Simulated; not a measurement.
## YS (Fm-3m): vibrational entropy S against temperature, fitted and tested on a withheld row

System: YS (Fm-3m), 1 Y and 1 S in the cell. Cell as run: a = 3.860, b = 3.860, c = 3.860 Å, angles 60.0, 60.0, 60.0°, 2 atoms. From the study “YS (Fm-3m): phonons and vibrational spectra”.

Method: DFT PBEsol, scalar-relativistic, plane waves, PAW. Settings shared by all rows: cutoff 420 eV, 16×16×16 k-mesh, 4×4×4 q-mesh, Methfessel-Paxton occupations, smearing width 0.2 eV. The phonon runs are without spin polarisation, although the cell has an odd electron count. These are harmonic frequencies at zero temperature: anharmonic shifts, linewidths and thermal expansion are left out.

Harmonic thermodynamic functions per atom, from the density of states. Interpolated from a 4×4×4 q mesh.

The table, with one value held back:

```csv
temperature (K),vibrational entropy S (J/mol-atom/K)
0,0.00
50,2.52
100,9.12
200,21.13
300,29.97
400,36.66
500,42.00
600,46.42
700,50.19
800,53.48
900,56.38
1000,?
```

What vibrational entropy S should the row at temperature = 1000 K hold? Fit a suitable law to the other rows.

**Law.** At high temperature the harmonic entropy is S = 3R [ln(T/θ₀) + 1] + b/T², with kθ₀ the geometric mean of ħω, so S − 3R ln T is a straight line in 1/T² (3R = 24.943 J/(mol K), T in K). Only rows from 300 K up are used. In symbols, S − 3R ln T = c0 + c1 (10⁴/T²), with vibrational entropy S in J/mol-atom/K.

**Fit.** Least squares on 7 rows: the means are 0.0413953 for 10⁴/T² and -113.002 for S − 3R ln T; the sums about the means are Sxx = 0.00744136 and Sxy = 0.0748326. So c1 = Sxy/Sxx = 10.0563 and c0 = -113.002 − c1 × 0.0413953 = -113.418.

```csv
temperature (K),10⁴/T²,S − 3R ln T,computed,fit,computed − fit
300,0.11111,-112.3017,29.97,29.971,-0.001
400,0.0625,-112.7875,36.66,36.658,0.002
500,0.04,-113.0135,42.00,41.998,0.002
600,0.027778,-113.1412,46.42,46.423,-0.003
700,0.020408,-113.2162,50.19,50.193,-0.003
800,0.015625,-113.2569,53.48,53.476,0.004
900,0.012346,-113.2949,56.38,56.381,-0.001
```

The intercept is 3R (1 − ln θ₀), so θ₀ = exp(1 − c0/3R) = 256 K, or 178 cm⁻¹.

**Prediction.** At temperature = 1000 K, 10⁴/T² = 0.01, the fit gives S − 3R ln T = -113.3174, so the law predicts 58.985 J/mol-atom/K. The computed value is 58.98 J/mol-atom/K, within one unit of its last digit of the prediction. The row lies beyond the fitted rows, so this is an extrapolation.

The run (DFPT phonons, PBEsol, YS, 2 atoms, k-mesh 16×16×16, cutoff 420 eV, q-mesh 4×4×4) took 5.5 min on 4 threads of Arm Neoverse V2, shared host.

[Logs are printed without paths, hosts, clocks, repeated set-up lines and the standing remarks that a program may print on its own settings, such as how far it seeks lower states.]

[Hosts, paths, dates, database ids (printed as entryN), source tags and the programs' standing remarks are cut or masked in the printed files.]
